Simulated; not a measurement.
# The vacancy V_O (site 2) in ZrO2 (Pca2_1) at charge +2, part 2 of 2

Aim: the structure, spin and electronic states of V_O (site 2) in ZrO2 (Pca2_1) with charge +2. The model is a cell of 96 host atoms with 1 O taken out.

Plane-wave PAW DFT, PBEsol; relaxation and single points of a defect supercell at fixed charge in a uniform background.

So far: Starting point; Relaxing the atoms, PBEsol.

## 3. Single point

Level of this step: plane-wave PAW DFT, PBEsol; single point of a charged defect supercell on the structure relaxed with PBEsol; PAW set soft_1.

The relaxed structure is kept and the sampling changed to a 2×2×2 shifted mesh. This run also reports how far each state near the gap is spread.

The sampling is now a 2×2×2 shifted mesh.

Contents of qp2.point/input.yaml:

```yaml
crystal:
  checkpoint: "../qp2.relax.run"
  host: checkpoint
total_charge: 2
basis:
  ecutwfc: 420
  xc_grid: 2
hamiltonian:
  xc: pbesol
  pseudopotentials: { kind: paw, paw: { folder: soft_1 }, xc_functional: pbe }
kpoints:
  mp_grid: { grid: [2, 2, 2], shift: [0.5, 0.5, 0.5] }
scf:
  occupations: { method: fermi_dirac, width: 0.01 }
  max_iter: 60
output:
  forces: true
  eigenvalues: true
  charged_corrections:
    epsilon: [5.41, 5.73, 5.43]
    static_epsilon: [22.67, 29.02, 27.41]
    defect_position: [0.268601, 0.730942, 0.500039]
  eigenstates: { localisation: true }
  populations: true
  band_densities: [{ bands: [v1, v1] }, { bands: [c1, c1] }]
  write_density: true
  write_potential: true
  volumetric_format: npy
  elf: true
checkpoint:
  read: "../qp2.relax.run"
  write: "../qp2.point.run"
  compress: false
  write_wavefunctions: false
  write_every: 100000
```

Started as:

```sh
$ dft run input.yaml --threads 8 --pin off --max-ram 15073MiB --backend cpu --events-out ev --progress --plain --runs-dir out
```

Numbers of over 12 decimals in the logs are rounded to 6 here.

The program printed:

```text
[...]
crystal.checkpoint: the structure is that of <dir>, a `relax` run, at its step 7: its result, under pbesol at a charge of 2 e; 95 atoms read, 0 with a starting moment; crystal.structure_sha256 for this input is
[...]
Crystal: 95 atoms, lattice volume = 1076.888 Å³
Basis set: ecut = 420 eV, 21045 PW (Γ), exchange–correlation on 144×160×144 points (8 copies of the dense FFT grid, shifted against one another)
Bands: 475, of which v1, the nominal top of the filled ones, is band 380 counted from 1 (379 counted from 0)
Symmetry: 1 space group operations
[...]
k-points: 4 of 8 (time reversal used)
[...]
SCF iter   5: F=-167647.325870 eV  HF=-167647.325870 eV  |F-HF|=3.53e-8  |Δ(HF+E_count)|=   7.80e-8  Δρ=2.43e-6  dr2=5.43e-8  ethr=1.32e-11  ⟨swp⟩=10.0  Hψ=10942  notcnv=0
SCF 1 converged in 5 iterations: F = -167647.325870 eV  dr2 = 5.43e-8
[...]
SCF converged after 5 iterations
Free energy (F): -167647.325870 eV
[...]
Internal energy: -167647.325870 eV  (E = F + TS)
E sigma→0 (E₀):  -167647.325870 eV
Fermi energy:    12.706109 eV
[...]
--- Forces (eV/Å), atoms counted from 1 ---
  atom   1  Zr     0.00606345     0.00257915    -0.00209104
  atom   2  Zr    -0.00159597     0.00659001    -0.00407674
  [... 1 atom left out ...]
  atom   4  Zr    -0.00214307    -0.00188714    -0.00615611
  [... 4 atoms left out ...]
  atom   9  O      0.00496667     0.00053005     0.00275023
  [... 19 atoms left out ...]
  atom  29  Zr    -0.01518227     0.00138547     0.00100150
  [... 2 atoms left out ...]
  atom  32  Zr     0.01580443    -0.01162998    -0.00429556
  atom  33  O      0.00253481    -0.00292454    -0.00863908
  [... 7 atoms left out ...]
  atom  41  O      0.00079305     0.00244952     0.00295808
  atom  42  O      0.00493902     0.00073636     0.00324773
  atom  43  O     -0.00353453     0.00572067    -0.00247003
  [... 46 atoms left out ...]
  atom  90  O     -0.00370081    -0.00008592    -0.00224104
  [... 5 atoms left out ...]
  max |Σ_I F_I| component: 3.86e-5 eV/Å
[...]
F Makov-Payne    = n/a  (the rows are of the electrons' constant alone; dft place-levels tells what screens the charge)
[...]
--- Band table (eV) ---
[...]
[... further k-points left out ...]
--- Löwdin populations: 95 sites ---
  site symbol       q [e]
     0     Zr     10.5743
     1     Zr     10.5549
  [... 1 atom left out ...]
     3     Zr     10.5786
  [... 4 atoms left out ...]
     8      O      6.6932
  [... 19 atoms left out ...]
    28     Zr     10.5827
  [... 2 atoms left out ...]
    31     Zr     10.5694
    32      O      6.7048
  [... 7 atoms left out ...]
    40      O      6.6867
    41      O      6.6701
    42      O      6.6766
  [... 46 atoms left out ...]
    89      O      6.7027
  [... 5 atoms left out ...]
  spilling = 0.004108 (of n_electrons = 760.000000)
--- Band densities, each state counted as filled ---
  window                                       electrons  max residual (eV)  cut levels
  bands: [v1, v1]                               2.000000             1.5e-9           0
  bands: [c1, c1]                               2.000000             1.5e-4           0
```

Run time: 88 s. Hardware: 8 threads of Arm Neoverse V2, shared host; peak memory 8.4 GiB; 11 min of CPU time.

Under PBEsol at a 2×2×2 shifted mesh the largest force component on this structure is 0.02 eV/Å.

States next to the filling edge at the first k-point, on the run's own zero (eigenstates.tsv). The participation number counts the atoms that a state is spread over, of 95; bands count from 0.

| spin | band | energy (eV) | occupation | participation | largest share on | share |
| --- | --- | --- | --- | --- | --- | --- |
| both | 374 | 10.732 | 2.00 | 32.3 | O45 | 0.08 |
| both | 375 | 10.746 | 2.00 | 22.9 | O84 | 0.12 |
| both | 376 | 10.782 | 2.00 | 38.1 | O41 | 0.07 |
| both | 377 | 10.832 | 2.00 | 31.0 | O58 | 0.07 |
| both | 378 | 10.931 | 2.00 | 29.6 | O17 | 0.06 |
| both | 379 | 10.958 | 2.00 | 35.1 | O65 | 0.06 |
| both | 380 | 14.478 | 0.00 | 16.3 | Zr32 | 0.14 |
| both | 381 | 14.908 | 0.00 | 46.5 | Zr77 | 0.07 |
| both | 382 | 14.948 | 0.00 | 37.3 | Zr27 | 0.10 |
| both | 383 | 15.006 | 0.00 | 54.2 | Zr29 | 0.04 |
| both | 384 | 15.094 | 0.00 | 49.4 | Zr31 | 0.05 |

Under PBEsol at the first k-point of a 2×2×2 shifted mesh, the highest filled state is spread over 35 of 95 atoms, and the lowest empty one, 3.52 eV above it, is spread over 16 of 95 atoms.

Löwdin populations of the atoms near the centre, and their excess over far atoms of the same element, which can also hold differences between inequivalent host sites (the log counts sites from 0):

| atom | distance from the centre (Å) | electrons | excess |
| --- | --- | --- | --- |
| Zr4 | 2.27 | 10.579 | 0.022 |
| O9 | 2.28 | 6.693 | 0.041 |
| O41 | 2.35 | 6.687 | 0.035 |
| Zr1 | 2.36 | 10.574 | 0.018 |
| O33 | 2.39 | 6.705 | 0.053 |
| Zr29 | 2.44 | 10.583 | 0.027 |
| O43 | 2.48 | 6.677 | 0.025 |
| O90 | 2.56 | 6.703 | 0.051 |

Smooth density of the highest filled band in the bc plane at fractional x = 0.269, through the centre, with atoms of Zr and O within 0.45 Å of it.

Values in units of 1e-2 Å⁻³, 13 rows by 16 columns, each cell a mean:
```
0.0 0.0 0.0 0.1 0.3 0.0 0.0 0.0 0.1 0.0 0.1 0.3 0.1 0.0 0.0 0.0
0.0 0.0 0.0 0.0 0.0 0.0 0.0 0.0 0.0 0.0 0.0 0.0 0.0 0.0 0.2 0.2
0.0 0.0 0.0 0.2 0.1 0.0 0.0 0.0 0.0 0.0 0.0 0.0 0.0 0.0 0.1 0.2
0.0 0.0 0.0 0.1 0.4 0.1 0.0 0.0 0.0 0.0 0.0 0.3 0.1 0.0 0.0 0.0
0.0 0.0 0.0 0.0 0.0 0.0 0.0 0.1 0.1 0.0 0.0 0.0 0.0 0.0 0.0 0.1
0.5 0.7 0.0 0.1 0.3 0.0 0.1 0.6 0.3 0.1 0.0 0.0 0.0 0.0 0.0 0.0
0.1 0.1 0.0 0.2 0.5 0.0 0.0 0.2 0.1 0.1 0.0 0.0 0.0 0.0 0.0 0.0
0.0 0.0 0.0 0.0 0.0 0.0 0.1 0.0 0.1 0.0 0.0 0.0 0.0 0.0 0.2 0.2
0.1 0.0 0.0 0.1 0.1 0.0 0.0 0.1 0.2 0.0 0.1 0.2 0.2 0.1 1.1 1.3
0.0 0.0 0.0 0.3 0.4 0.1 0.0 0.0 0.0 0.0 0.2 1.1 0.6 0.0 0.4 0.4
0.0 0.0 0.0 0.0 0.3 0.1 0.0 0.1 0.0 0.0 0.0 0.0 0.0 0.0 0.0 0.0
2.1 1.7 0.1 0.0 0.1 0.0 0.3 1.5 0.4 0.1 0.0 0.0 0.0 0.0 0.1 0.1
2.2 1.7 0.0 0.3 1.4 0.1 0.3 1.4 0.3 0.1 0.1 0.5 0.6 0.0 0.0 0.0
```
Columns run along b (11.4 Å), rows up along c (10.1 Å). Atoms in or near the plane, at fractional coordinates: Zr at (0.87, 0.13), O at (0.73, 0.28), O at (0.27, 0.25), O at (0.27, 0.00), O at (0.03, 0.05), O at (0.73, 0.00), Zr at (0.89, 0.65), O at (0.74, 0.74), O at (0.27, 0.75), O at (0.27, 0.50), O at (0.04, 0.54).

Smooth density of the lowest empty band in the bc plane at fractional x = 0.269, through the centre, with atoms of Zr and O within 0.45 Å of it.

Ten steps, logarithmic in the rise over the least value, from '0' (-0.02 × 1e-2 Å⁻³) to '9' (9.61 × 1e-2 Å⁻³), each cell a mean:
```
10012100000000000000002430000001
23212100001110111000001211000012
34421000002321221100112332210012
33311000001221221000123443210012
11111100001100100000013542100011
43211001200000000122213642233245
65311002210001001244346974478678
75210001100011101354224652379889
53100000000111111232454455657856
12331000000011211215777778887300
04642000010011102226788888887410
02331001121001002125789999876421
00000001121000000025688999875421
00111000000000000024577888764310
00122100000011100112345666653100
00011000000011100011112323321121
00000000000000000000026751001231
00000000000000000000015741001110
00000000000000000001235642101100
00000000000000000001234443212100
00000000000000000001223333321100
00110000000000000000111222222210
11110001100000000000012431123210
00111001100000000000002420012110
```
Columns run along b (11.4 Å), rows up along c (10.1 Å). Atoms in or near the plane, at fractional coordinates: Zr at (0.87, 0.13), O at (0.73, 0.28), O at (0.27, 0.25), O at (0.27, 0.00), O at (0.03, 0.05), O at (0.73, 0.00), Zr at (0.89, 0.65), O at (0.74, 0.74), O at (0.27, 0.75), O at (0.27, 0.50), O at (0.04, 0.54).

ELF in the bc plane at fractional x = 0.269, through the centre, with atoms of Zr and O within 0.45 Å of it. It is the smooth field of the valence electrons, not physical close to the nuclei.

Values, 13 rows by 16 columns, each cell a mean:
```
0.33 0.36 0.25 0.61 0.71 0.41 0.36 0.22 0.25 0.07 0.44 0.73 0.70 0.23 0.06 0.13
0.16 0.64 0.55 0.17 0.21 0.42 0.75 0.29 0.17 0.04 0.07 0.21 0.17 0.10 0.53 0.54
0.17 0.21 0.22 0.63 0.72 0.35 0.27 0.29 0.32 0.07 0.36 0.70 0.61 0.17 0.57 0.63
0.08 0.09 0.20 0.73 0.76 0.47 0.05 0.15 0.10 0.09 0.49 0.69 0.73 0.28 0.50 0.37
0.32 0.41 0.11 0.21 0.28 0.12 0.05 0.24 0.21 0.28 0.19 0.60 0.45 0.40 0.74 0.64
0.73 0.76 0.29 0.43 0.66 0.42 0.13 0.67 0.69 0.28 0.06 0.08 0.06 0.12 0.37 0.32
0.68 0.62 0.20 0.68 0.66 0.59 0.13 0.46 0.65 0.38 0.06 0.03 0.03 0.05 0.04 0.22
0.14 0.49 0.40 0.32 0.48 0.38 0.67 0.27 0.11 0.05 0.09 0.27 0.18 0.05 0.16 0.18
0.21 0.56 0.42 0.32 0.42 0.36 0.64 0.31 0.28 0.06 0.44 0.75 0.63 0.14 0.61 0.69
0.19 0.09 0.18 0.73 0.76 0.44 0.11 0.26 0.27 0.07 0.58 0.68 0.72 0.17 0.46 0.61
0.15 0.15 0.13 0.52 0.62 0.31 0.04 0.11 0.09 0.22 0.22 0.46 0.33 0.51 0.61 0.26
0.71 0.71 0.17 0.21 0.34 0.14 0.16 0.63 0.48 0.29 0.18 0.39 0.30 0.63 0.69 0.42
0.76 0.75 0.24 0.69 0.70 0.53 0.18 0.71 0.73 0.19 0.45 0.67 0.70 0.30 0.32 0.35
```
Columns run along b (11.4 Å), rows up along c (10.1 Å). Atoms in or near the plane, at fractional coordinates: Zr at (0.87, 0.13), O at (0.73, 0.28), O at (0.27, 0.25), O at (0.27, 0.00), O at (0.03, 0.05), O at (0.73, 0.00), Zr at (0.89, 0.65), O at (0.74, 0.74), O at (0.27, 0.75), O at (0.27, 0.50), O at (0.04, 0.54).

From the caveats of place-levels on the PBEsol run of this state at a 2×2×2 shifted mesh, each cut to its opening words:

- charge +2: it parts from the run at its places by a charge that spreads by about 2.4 Å along one vector (1.7 Å or more is wide), by its potential at epsilon [5.41, 5.73, [...]
- charge +2: the far atoms show a dipole or second moment of the defect's charge, for which the correction takes or leaves out 0.063 eV: further moments aren't read, and [...]
- charge +2: its displacements don't fall off away from the defect: farther atoms stand 0.037 Å off the host's places

## 4. Summary of results

```json
{
 "charge": "+2",
 "total moment": "none, the run has no spin polarisation",
 "energy gained in the first finished relaxation of this state as set up": "4.67 eV, from the randomly displaced start",
 "largest displacement from the ideal sites": "0.47 Å",
 "atoms nearest to the centre": "Zr 2.27, O 2.28, O 2.35, Zr 2.36, O 2.39, Zr 2.44, O 2.48 Å",
 "highest filled state at the first k-point": "spread over 35 of 95 atoms",
 "lowest empty state at the first k-point": "3.52 eV above it, spread over 16 of 95 atoms"
}
```

In words: At charge +2 the cell relaxes by 4.67 eV from its start (a figure that depends in part on that start) in its first finished relaxation; after the last one (PBEsol) atoms stand up to 0.47 Å from the ideal sites; at the first k-point the highest filled state is spread over 35 of 95 atoms and the lowest empty one lies 3.52 eV above it. place-levels (PBEsol) holds charge +2 at 0 μB, and puts (+2/+1) at 2.51 eV above the valence top, with a gap of 3.86 eV. The energy fell by 4.668 eV from the randomly displaced start; against the sites as typed, Zr32 ends farthest off, by 0.47 Å, once the mean shift is taken out. Against a neutral run at the same places, place-levels reads the difference in charge as wide (2.41 Å where it is widest against the cell, wide from 1.75 Å); the carrier so read can be that of either run. Keep in mind: PBEsol makes the gap too small and tends to spread out bound carriers.

[Logs are printed without paths, hosts, clocks, repeated set-up lines and the standing remarks that a program may print on its own settings, such as how far it seeks lower states.]

[Hosts, paths, dates, database ids (printed as entryN), source tags and the programs' standing remarks are cut or masked in the printed files.]

[A defect's name tells the site on which it was built; relaxed atoms can leave that site.]

[For some hosts the program warned that the k-mesh of the response run may be too coarse for force constants and the static dielectric constant; such warnings are not shown here.]
